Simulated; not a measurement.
Records of electronic-structure calculations.

```
! title: HfS3 (layers cut from the bulk crystal): band gap by G0W0 on HSE06
! method: G0W0 on HSE06, plane waves, PAW; PAW set soft_1 (and 1 further level or step)
! program: unnamed code
! settings of one run: cutoff 420 eV, 4×4×1 k-mesh, PAW set soft 1, empty bands 195, screening cutoff 27 eV, screening contour deformation, QP bands (v2, c2)
! cost: 2 runs, 13 min in all on 4 threads of Intel Xeon 6975P-C (Granite Rapids), shared host (the runs of this entry)
! notes: In doubt: masses and optical values from hybrid runs of this build are listed as unsure (in some of the runs), which bears on the screening that GW takes from such a start. Values taken over the cell’s volume include its vacuum. The structure was relaxed with PBEsol-D3(BJ). Limits: coarse mesh for a sheet; no spin-orbit coupling. No second run with other bands and screening cutoff is shown, so the distance to the basis limit is not known. On another start, G0W0@PBEsol runs of this series (4×4×1 mesh, soft_1 PAW; not shown as steps) give 2.123 eV with 113 bands and 13.5 eV, 1.953 eV with 239 bands and 27 eV, 1.949 eV with 465 bands and 45 eV and 2.012 eV with 818 bands and 67.5 eV. [rest of the remark cut]
! HSE06 gap over mesh and listed points: 1.850 eV, from k = (0.200, 0.000, 0.000) to k = Γ
! G0W0@HSE06 gap over 3 of 9 irreducible mesh points: 2.476 eV, from k = (0.250, 0.000, 0.000) to k = Γ
! GW settings: 4×4×1 mesh, 195 empty bands, screening to 27 eV, PAW set soft_1 files
! known limits: finite bands, screening cutoff and k mesh; no spin-orbit coupling in G0W0; screening cutoff under 40 eV
CELL_PARAMETERS angstrom
4.99177 0.00000 0.00000
0.00000 3.53867 0.00000
0.00000 0.00000 34.80000
ATOMIC_POSITIONS crystal
S 0.46482 0.75000 0.41634
S 0.88398 0.75000 0.41635
Hf 0.67438 0.25000 0.46057
S 0.17438 0.25000 0.48615
S 0.67438 0.75000 0.51385
Hf 0.17438 0.75000 0.53943
S 0.96478 0.25000 0.58365
S 0.38393 0.25000 0.58366
```

[Paths, hosts, dates, memory and timing lines, banners, echoed tables and standing remarks are left out of the program output.]

[Logs are printed without paths, hosts, clocks, repeated set-up lines and the standing remarks that a program may print on its own settings, such as how far it seeks lower states.]

[Runs of the session that timed out or met a known fault of the program may be left out.]

[Cells called generated may have been cut or substituted from an entry of the Crystallography Open Database or the Materials Project.]

[Hosts, paths, dates, database ids (printed as entryN), source tags and the programs' standing remarks are cut or masked in the printed files.]
